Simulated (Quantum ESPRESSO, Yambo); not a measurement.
# AlAs (F-43m): Bethe-Salpeter spectra with Yambo, part 2 of 3

Wanted: excitons and ε₂ of AlAs (F-43m).

Quantum ESPRESSO 7.5 and Yambo 5.3.0; PBE and many-body steps on it, plane waves. Known limits of the many-body steps: not at the basis limit; exchange with frozen shells missing; no spin-orbit coupling; coarse k mesh; bindings not settled in the k mesh.

So far. Step 4 (Screening and self-energy, 4×4×4 mesh, 111 bands …): The gap on the mesh goes from 1.44 eV to 2.49 eV, a correction of +1.05 eV. Step 5 (Excitons): The lowest state lies at 2.952 eV, 0.175 eV under the direct gap.

### 6. Levels from G0W0

This step: Bethe-Salpeter equation on PBE with G0W0 levels, plane waves, norm-conserving pseudopotentials.

File bse4.in:

```
optics
bss
bse
em1s
dipoles
rim_cut
RandQpts= 1000000
RandGvec= 1 RL
Chimod= "HARTREE"
BSKmod= "SEX"
BSEmod= "resonant"
BSSmod= "d"
BSENGexx= 30 Ry
BSENGBlk= 6 Ry
% BSEQptR
 1 | 1 |
%
% BSEBands
 7 | 13 |
%
% BEnRange
 0 | 7 | eV
%
% BDmRange
 0.1 | 0.1 | eV
%
BEnSteps= 141
% BLongDir
 1 | 0 | 0 |
%
% BndsRnXs
 1 | 56 |
%
NGsBlkXs= 6 Ry
% LongDrXs
 1 | 1 | 1 |
%
KfnQPdb= "E < ./gw1/ndb.QP"
WRbsWF
```

Launch:

```
> OMP_NUM_THREADS=1 mpirun -n 8 yambo -F bse4.in -J bse4,bse3_W -C bse4 > bse4.log
```

Log:

```text
 Yambo, version 5.3.0

 [02] CORE Variables Setup
 =========================

  [... cell, symmetries and grids as in the set-up ...]

  [02.05] Energies & Occupations
  ==============================

  [X] === General ===
  [X] Electronic Temperature                        :  0.000000  0.000000 [eV K]
  [X] Bosonic    Temperature                        :  0.000000  0.000000 [eV K]
  [X] Finite Temperature mode                       : no
  [X] El. density                                   :  0.39692E+24 [cm-3]
  [X] Fermi Level                                   :  6.505537 [eV]

  [X] === Gaps and Widths ===
  [X] Conduction Band Min                           :  1.436385 [eV]
  [X] Valence Band Max                              :  0.000000 [eV]
  [X] Filled Bands                                  :   9
  [X] Empty Bands                                   :   10  111
  [X] Direct Gap                                    :  2.044983 [eV]
  [X] Direct Gap localized at k                     :  1
  [X] Indirect Gap                                  :  1.436385 [eV]
  [X] Indirect Gap between kpts                     :   1   7
  [X] Last valence band width                       :  2.822646 [eV]
  [X] 1st conduction band width                     :  2.893489 [eV]

 [03] Transferred momenta grid and indexing
 ==========================================

 IBZ Q-points                                      :   8
 BZ  Q-points                                      :   64

 K/Q-points units:
 rlu = crystal or reduced units; cc = cartesian coordinates; iku = interal k-units

 Q [1]          [rlu]:  0.000000  0.000000  0.000000
 Q [2]          [rlu]:  0.81056E-17  0.81056E-17  0.25000
 Q [3]          [rlu]: -0.16211E-16 -0.16211E-16 -0.50000
[...]
[K+QP] Valence Band Max                           : -0.105968E-4 [eV]
  [K+QP] Filled Bands                               :   9
  [K+QP] Empty Bands                                :   10  111
  [K+QP] Direct Gap                                 :  3.127672 [eV]
  [K+QP] Direct Gap localized at k                  :  1
  [K+QP] Indirect Gap                               :  2.487751 [eV]
  [K+QP] Indirect Gap between kpts                  :   1   7
  [K+QP] Last valence band width                    :  2.778804 [eV]
  [K+QP] 1st conduction band width                  :  2.814809 [eV]

  [coarse-grid] Minimum Bare Gap        [ev]:  1.436385
  [coarse-grid] Minimum Gap Correction  [ev]:  1.051366

  Eqp @ K [1]
   -34.4569     -34.4569     -34.4569     -34.4457     -34.4457     -11.8698    -0.251337E-4   0.00000
  -0.105968E-4   3.12766      5.54190      5.54192      5.54199      10.1402      10.2930      10.2930
   12.70919  12.70919  12.70919  16.15928  25.03352  25.03352  25.03352  26.94856
  Eqp @ K [2]
[...]
Eqp @ K [3]
[...]
Eqp @ K [4]
[...]
Eqp @ K [5]
[...]
[... 2 further k-points ...]
  Eqp @ K [8]
[...]
-2.77881   5.30255   6.81123   6.88008   7.31524  11.85089  13.62320  13.84838
   15.25561  17.55605  18.30250  19.05863  19.47032  20.29297  21.31277  21.52020

 [06] Dipoles
 ============

  [06.01] Setup: observables and procedures
  =========================================

  [WARNING] [r,Vnl^pseudo] included in position and velocity dipoles.

  [WARNING] In case H contains other non local terms, these are neglected

 [07] Static Dielectric Matrix
 =============================

    [08.01.05.02] Main kernel loop
    ==============================

    [08.01.05.03] Wave-Function Phases
    ==================================

    [BSE] WF phases found       :  50.96726 [o/o]

   [08.01.06] BSE solver(s) @q1
   ============================

   [SLK-Digonalization]  Pools        :  2
   [SLK-Digonalization]  BLACS grid   :  2  2

   [08.01.07] Diago Solver @q1
   ===========================

 [11] Game Over & Game summary
```

Numbers from this step:

```
transitions in the window                                      : 768
direct gap of the transition levels                            : 3.128 eV
lowest state                                                   : 2.953 eV
first strong exciton (over a fiftieth of the strongest listed) : 2.953 eV
binding of the lowest state below the direct gap               : 0.1749 eV
Coulomb term of one mesh cell                                  : 0.2011 eV
```

The binding is 0.87 times the screened Coulomb term of one mesh cell (0.20 eV), so it is not shown settled.

The lowest state lies at 2.953 eV, 0.175 eV under the direct gap.

### 7. Triplet (no exchange term)

This step: Bethe-Salpeter equation on PBE with a scissors shift, plane waves, norm-conserving pseudopotentials.

bse5.in, as its differences from bse4.in of step 6:

```diff
@@ -12,3 +12,3 @@
 BSSmod= "d"
-BSENGexx= 30 Ry
+BSENGexx= 1 RL
 BSENGBlk= 6 Ry
@@ -37,3 +37,5 @@
 %
-KfnQPdb= "E < ./gw1/ndb.QP"
+% KfnQP_E
+ 1.083 | 1.0 | 1.0 |
+%
 WRbsWF
```

Launch:

```
> OMP_NUM_THREADS=1 mpirun -n 8 yambo -F bse5.in -J bse5,bse3_W -C bse5 > bse5.log
```

Log:

```text
 Yambo, version 5.3.0

 [02] CORE Variables Setup
 =========================

  [... cell, symmetries and grids as in the set-up ...]

  [02.05] Energies & Occupations
  ==============================

  [X] === General ===
  [X] Electronic Temperature                        :  0.000000  0.000000 [eV K]
  [X] Bosonic    Temperature                        :  0.000000  0.000000 [eV K]
  [X] Finite Temperature mode                       : no
  [X] El. density                                   :  0.39692E+24 [cm-3]
  [X] Fermi Level                                   :  6.505537 [eV]

  [X] === Gaps and Widths ===
  [X] Conduction Band Min                           :  1.436385 [eV]
  [X] Valence Band Max                              :  0.000000 [eV]
  [X] Filled Bands                                  :   9
  [X] Empty Bands                                   :   10  111
  [X] Direct Gap                                    :  2.044983 [eV]
  [X] Direct Gap localized at k                     :  1
  [X] Indirect Gap                                  :  1.436385 [eV]
  [X] Indirect Gap between kpts                     :   1   7
  [X] Last valence band width                       :  2.822646 [eV]
  [X] 1st conduction band width                     :  2.893489 [eV]

 [03] Transferred momenta grid and indexing
 ==========================================

 IBZ Q-points                                      :   8
 BZ  Q-points                                      :   64

 K/Q-points units:
 rlu = crystal or reduced units; cc = cartesian coordinates; iku = interal k-units

 Q [1]          [rlu]:  0.000000  0.000000  0.000000
 Q [2]          [rlu]:  0.81056E-17  0.81056E-17  0.25000
 Q [3]          [rlu]: -0.16211E-16 -0.16211E-16 -0.50000
[...]
[K+QP] Valence Band Max                           :  0.000000 [eV]
  [K+QP] Filled Bands                               :   9
  [K+QP] Empty Bands                                :   10  111
  [K+QP] Direct Gap                                 :  3.127983 [eV]
  [K+QP] Direct Gap localized at k                  :  1
  [K+QP] Indirect Gap                               :  2.519385 [eV]
  [K+QP] Indirect Gap between kpts                  :   1   7
  [K+QP] Last valence band width                    :  2.822646 [eV]
  [K+QP] 1st conduction band width                  :  2.893489 [eV]

  [coarse-grid] Minimum Bare Gap        [ev]:  1.436385
  [coarse-grid] Minimum Gap Correction  [ev]:  1.083000

  Eqp @ K [1]
   -34.457      -34.457      -34.457      -34.446      -34.446      -11.870     -0.76091E-09 -0.35266E-09
    0.00000   3.12798   5.37665   5.37665   5.37665   9.97486  10.12765  10.12765
   12.54386  12.54386  12.54386  15.99395  24.86819  24.86819  24.86819  26.78323
  Eqp @ K [2]
[...]
Eqp @ K [3]
[...]
Eqp @ K [4]
[...]
Eqp @ K [5]
[...]
[... 2 further k-points ...]
  Eqp @ K [8]
[...]
-2.82265   5.41287   6.72972   6.79003   7.15315  11.68879  13.46110  13.68628
   15.09352  17.39395  18.14041  18.89653  19.30823  20.13088  21.15068  21.35811

 [06] Dipoles
 ============

  [06.01] Setup: observables and procedures
  =========================================

  [WARNING] [r,Vnl^pseudo] included in position and velocity dipoles.

  [WARNING] In case H contains other non local terms, these are neglected

 [07] Static Dielectric Matrix
 =============================

    [08.01.05.02] Main kernel loop
    ==============================

    [08.01.05.03] Wave-Function Phases
    ==================================

    [BSE] WF phases found       :  50.96726 [o/o]

   [08.01.06] BSE solver(s) @q1
   ============================

   [SLK-Digonalization]  Pools        :  2
   [SLK-Digonalization]  BLACS grid   :  2  2

   [08.01.07] Diago Solver @q1
   ===========================

 [11] Game Over & Game summary
```

The lowest triplet lies at 2.921 eV; without spin-orbit coupling triplets are dark, so no spectrum is read.

### 8. Beyond Tamm-Dancoff

bse6.in, as its differences from bse5.in of step 7:

```diff
@@ -10,5 +10,5 @@
 BSKmod= "SEX"
-BSEmod= "resonant"
+BSEmod= "coupling"
 BSSmod= "d"
-BSENGexx= 1 RL
+BSENGexx= 30 Ry
 BSENGBlk= 6 Ry
```

Launch:

```
> OMP_NUM_THREADS=1 mpirun -n 8 yambo -F bse6.in -J bse6,bse3_W -C bse6 > bse6.log
```

Log:

```text
 Yambo, version 5.3.0

 [02] CORE Variables Setup
 =========================

  [... cell, symmetries and grids as in the set-up ...]

  [02.05] Energies & Occupations
  ==============================

  [X] === General ===
  [X] Electronic Temperature                        :  0.000000  0.000000 [eV K]
  [X] Bosonic    Temperature                        :  0.000000  0.000000 [eV K]
  [X] Finite Temperature mode                       : no
  [X] El. density                                   :  0.39692E+24 [cm-3]
[...]
[WARNING] In case H contains other non local terms, these are neglected

 [07] Static Dielectric Matrix
 =============================

    [08.01.05.02] Main kernel loop
    ==============================

    [08.01.05.03] Wave-Function Phases
    ==================================

    [BSE] WF phases found       :  50.96726 [o/o]

   [08.01.06] BSE solver(s) @q1
   ============================

   [SLK-Digonalization]  Pools        :  2
   [SLK-Digonalization]  BLACS grid   :  2  2

   [08.01.07] Diago Solver @q1
   ===========================

   [WARNING] Parallel non-herm diag not yet implemented. Switching to LK

 [11] Game Over & Game summary
```

Numbers from this step:

- transitions in the window: 768
- direct gap of the transition levels: 3.128 eV
- lowest state: 2.951 eV
- first strong exciton (over a fiftieth of the strongest listed): 2.951 eV
- binding of the lowest state below the direct gap: 0.1766 eV
- Coulomb term of one mesh cell: 0.2011 eV

The binding is 0.88 times the screened Coulomb term of one mesh cell (0.20 eV), so it is not shown settled.

The lowest state lies at 2.951 eV, 0.177 eV under the direct gap.

### 9. Finite momentum (q 2)

File bse7.in:

```
optics
bss
bse
em1s
dipoles
rim_cut
RandQpts= 1000000
RandGvec= 1 RL
Chimod= "HARTREE"
BSKmod= "SEX"
BSEmod= "resonant"
BSSmod= "d"
BSENGexx= 30 Ry
BSENGBlk= 6 Ry
% BSEQptR
 2 | 2 |
%
% BSEBands
 7 | 13 |
%
% BEnRange
 0 | 6 | eV
%
% BDmRange
 0.1 | 0.1 | eV
%
BEnSteps= 121
% BLongDir
 1 | 0 | 0 |
%
% BndsRnXs
 1 | 56 |
%
NGsBlkXs= 6 Ry
% LongDrXs
 1 | 1 | 1 |
%
% KfnQP_E
 1.083 | 1.0 | 1.0 |
%
WRbsWF
```

Launch:

```
> OMP_NUM_THREADS=1 mpirun -n 8 yambo -F bse7.in -J bse7,bse3_W -C bse7 > bse7.log
```

Log:

```text
 Yambo, version 5.3.0

 [02] CORE Variables Setup
 =========================

  [... cell, symmetries and grids as in the set-up ...]

  [02.05] Energies & Occupations
  ==============================

  [X] === General ===
  [X] Electronic Temperature                        :  0.000000  0.000000 [eV K]
  [X] Bosonic    Temperature                        :  0.000000  0.000000 [eV K]
  [X] Finite Temperature mode                       : no
  [X] El. density                                   :  0.39692E+24 [cm-3]
[...]
=========================================

  [WARNING] [r,Vnl^pseudo] included in position and velocity dipoles.

  [WARNING] In case H contains other non local terms, these are neglected

 [07] Static Dielectric Matrix
 =============================

    [08.01.05.02] Main kernel loop
    ==============================

    [08.01.05.03] Wave-Function Phases
    ==================================

    [BSE] WF phases found       :  50.96726 [o/o]

   [08.01.06] BSE solver(s) @q2
   ============================

   [SLK-Digonalization]  Pools        :  2
   [SLK-Digonalization]  BLACS grid   :  2  2

   [08.01.07] Diago Solver @q2
   ===========================

 [11] Game Over & Game summary
```

Numbers from this step:

| Property | Result |
| --- | --- |
| transitions in the window | 768 |
| lowest state | 3.399 eV |
| first strong exciton (over a fiftieth of the strongest listed) | 3.542 eV |

The lowest state lies at 3.399 eV.

### 10. Finite momentum (q 3)

bse8.in, as its differences from bse7.in of step 9:

```diff
@@ -15,3 +15,3 @@
 % BSEQptR
- 2 | 2 |
+ 3 | 3 |
 %
```

Launch:

```
> OMP_NUM_THREADS=1 mpirun -n 8 yambo -F bse8.in -J bse8,bse3_W -C bse8 > bse8.log
```

Log:

```text
 Yambo, version 5.3.0

 [02] CORE Variables Setup
 =========================

  [... cell, symmetries and grids as in the set-up ...]

  [02.05] Energies & Occupations
  ==============================

  [X] === General ===
  [X] Electronic Temperature                        :  0.000000  0.000000 [eV K]
  [X] Bosonic    Temperature                        :  0.000000  0.000000 [eV K]
  [X] Finite Temperature mode                       : no
  [X] El. density                                   :  0.39692E+24 [cm-3]
[...]
=========================================

  [WARNING] [r,Vnl^pseudo] included in position and velocity dipoles.

  [WARNING] In case H contains other non local terms, these are neglected

 [07] Static Dielectric Matrix
 =============================

    [08.01.05.02] Main kernel loop
    ==============================

    [08.01.05.03] Wave-Function Phases
    ==================================

    [BSE] WF phases found       :  50.96726 [o/o]

   [08.01.06] BSE solver(s) @q3
   ============================

   [SLK-Digonalization]  Pools        :  2
   [SLK-Digonalization]  BLACS grid   :  2  2

   [08.01.07] Diago Solver @q3
   ===========================

 [11] Game Over & Game summary
```

Numbers from this step:

```yaml
transitions_in_the_window: 768
lowest_state: 3.037 eV
first_strong_exciton_over_a_fiftieth_of_the_strongest_listed: 3.069 eV
```

The lowest state lies at 3.037 eV.

### 11. RPA with local fields (no direct term)

File bse9.in:

```
optics
bss
bse
em1s
dipoles
rim_cut
RandQpts= 1000000
RandGvec= 1 RL
Chimod= "HARTREE"
BSKmod= "HARTREE"
BSEmod= "resonant"
BSSmod= "h"
BSENGexx= 30 Ry
BSENGBlk= 6 Ry
% BSEQptR
 1 | 1 |
%
% BSEBands
 7 | 13 |
%
% BEnRange
 0 | 8 | eV
%
% BDmRange
 0.1 | 0.1 | eV
%
BEnSteps= 161
% BLongDir
 1 | 0 | 0 |
%
% BndsRnXs
 1 | 56 |
%
NGsBlkXs= 6 Ry
% LongDrXs
 1 | 1 | 1 |
%
% KfnQP_E
 1.083 | 1.0 | 1.0 |
%
BSHayTrs= -0.02
```

Launch:

```
> OMP_NUM_THREADS=1 mpirun -n 8 yambo -F bse9.in -J bse9,bse3_W -C bse9 > bse9.log
```

Log:

```text
 Yambo, version 5.3.0

 [02] CORE Variables Setup
 =========================

  [... cell, symmetries and grids as in the set-up ...]

  [02.05] Energies & Occupations
  ==============================

  [X] === General ===
  [X] Electronic Temperature                        :  0.000000  0.000000 [eV K]
  [X] Bosonic    Temperature                        :  0.000000  0.000000 [eV K]
  [X] Finite Temperature mode                       : no
  [X] El. density                                   :  0.39692E+24 [cm-3]
[...]
[BSE] Exchange components :   893

   [08.01.06] Main kernel loop
   ===========================

  [08.02] BSE solver(s) @q1
  =========================

  [08.03] Haydock Solver in the optics basis @q1 using the hermitian scheme
  =========================================================================

  Accuracy (requested)      : -0.020000 [o/o]

  [WARNING] [EPS_extend] Possible inaccuracy in the EPS prolungation

  [WARNING] [EPS_extend] Possible inaccuracy in the EPS prolungation

  [WARNING] [EPS_extend] Possible inaccuracy in the EPS prolungation

  [WARNING] [EPS_extend] Possible inaccuracy in the EPS prolungation
  Iterations                :   47

 [11] Game Over & Game summary
```

Numbers from this step:

```
transitions in the window           : 768
direct gap of the transition levels : 3.128 eV
```

### 12. Bands beyond the database

File bse10.in:

```
optics
bss
bse
em1s
dipoles
rim_cut
RandQpts= 1000000
RandGvec= 1 RL
Chimod= "HARTREE"
BSKmod= "SEX"
BSEmod= "resonant"
BSSmod= "d"
BSENGexx= 30 Ry
BSENGBlk= 6 Ry
% BSEQptR
 1 | 1 |
%
% BSEBands
 9 | 131 |
%
% BEnRange
 0 | 6 | eV
%
% BDmRange
 0.1 | 0.1 | eV
%
BEnSteps= 121
% BLongDir
 1 | 0 | 0 |
%
% BndsRnXs
 1 | 56 |
%
NGsBlkXs= 6 Ry
% LongDrXs
 1 | 1 | 1 |
%
% KfnQP_E
 1.083 | 1.0 | 1.0 |
%
WRbsWF
```

Launch:

```
> OMP_NUM_THREADS=1 mpirun -n 8 yambo -F bse10.in -J bse10,bse3_W -C bse10 > bse10.log
```

Log:

```text
 Yambo, version 5.3.0

 [02] CORE Variables Setup
 =========================

  [... cell, symmetries and grids as in the set-up ...]

  [02.05] Energies & Occupations
  ==============================

  [X] === General ===
  [X] Electronic Temperature                        :  0.000000  0.000000 [eV K]
  [X] Bosonic    Temperature                        :  0.000000  0.000000 [eV K]
  [X] Finite Temperature mode                       : no
  [X] El. density                                   :  0.39692E+24 [cm-3]
  [X] Fermi Level                                   :  6.505537 [eV]

  [X] === Gaps and Widths ===
  [X] Conduction Band Min                           :  1.436385 [eV]
  [X] Valence Band Max                              :  0.000000 [eV]
  [X] Filled Bands                                  :   9
  [X] Empty Bands                                   :   10  111
  [X] Direct Gap                                    :  2.044983 [eV]
  [X] Direct Gap localized at k                     :  1
  [X] Indirect Gap                                  :  1.436385 [eV]
  [X] Indirect Gap between kpts                     :   1   7
  [X] Last valence band width                       :  2.822646 [eV]
  [X] 1st conduction band width                     :  2.893489 [eV]

 [03] Transferred momenta grid and indexing
 ==========================================

 IBZ Q-points                                      :   8
 BZ  Q-points                                      :   64

 K/Q-points units:
 rlu = crystal or reduced units; cc = cartesian coordinates; iku = interal k-units

 Q [1]          [rlu]:  0.000000  0.000000  0.000000
 Q [2]          [rlu]:  0.81056E-17  0.81056E-17  0.25000
 Q [3]          [rlu]: -0.16211E-16 -0.16211E-16 -0.50000
[...]
[K+QP] Filled Bands                               :   9
  [K+QP] Empty Bands                                :   10  111
  [K+QP] Direct Gap                                 :  3.127983 [eV]
  [K+QP] Direct Gap localized at k                  :  1
  [K+QP] Indirect Gap                               :  3.127983 [eV]
  [K+QP] Indirect Gap between kpts                  :  1  1
  [K+QP] Last valence band width                    :  2.822646 [eV]
  [K+QP] 1st conduction band width                  :  3.367891 [eV]

  [coarse-grid] Minimum Bare Gap        [ev]:  1.436385
  [coarse-grid] Minimum Gap Correction  [ev]:  1.691598

  Eqp @ K [1]
   -34.457      -34.457      -34.457      -34.446      -34.446      -11.870     -0.76091E-09 -0.35266E-09
    0.00000   3.12798   5.37665   5.37665   5.37665   9.97486  10.12765  10.12765
   12.54386  12.54386  12.54386  15.99395  24.86819  24.86819  24.86819  26.78323
  Eqp @ K [2]
[...]
Eqp @ K [3]
[...]
Eqp @ K [4]
[...]
Eqp @ K [5]
[...]
[... 2 further k-points ...]
  Eqp @ K [8]
[...]
-2.82265   6.49587   7.81272   7.87303   8.23615  12.77179  14.54410  14.76928
   16.17652  18.47695  19.22341  19.97953  19.30823  20.13088  21.15068  21.35811

 [06] Dipoles
 ============

  [06.01] Setup: observables and procedures
  =========================================

  [WARNING] [r,Vnl^pseudo] included in position and velocity dipoles.

  [WARNING] In case H contains other non local terms, these are neglected

 [07] Static Dielectric Matrix
 =============================

 [RD./bse3_W//ndb.em1s]----------------------------------------------------------
  Brillouin Zone Q/K grids (IBZ/BZ)                :    8   64    8   64
  RL vectors                                       :   4279 [WF]
  Coulomb cutoff potential                         : none
  Electronic Temperature                           :  0.000000 [K]
  Bosonic    Temperature                           :  0.000000 [K]
  Static diel. fun.  energies                      : Perdew, Burke & Ernzerhof(X)+Perdew, Burke & Ernzerhof(C)
```

The run stopped with an error.

The fault put into this input: bands beyond the database.

[end of part 2 of 3]

[Paths, hosts, dates, memory and timing lines, banners, echoed tables and standing remarks are left out of the program output.]

[Logs are printed without paths, hosts, clocks, repeated set-up lines and the standing remarks that a program may print on its own settings, such as how far it seeks lower states.]

[Runs of the session that timed out or met a known fault of the program may be left out.]

[Hosts, paths, dates, database ids (printed as entryN), source tags and the programs' standing remarks are cut or masked in the printed files.]
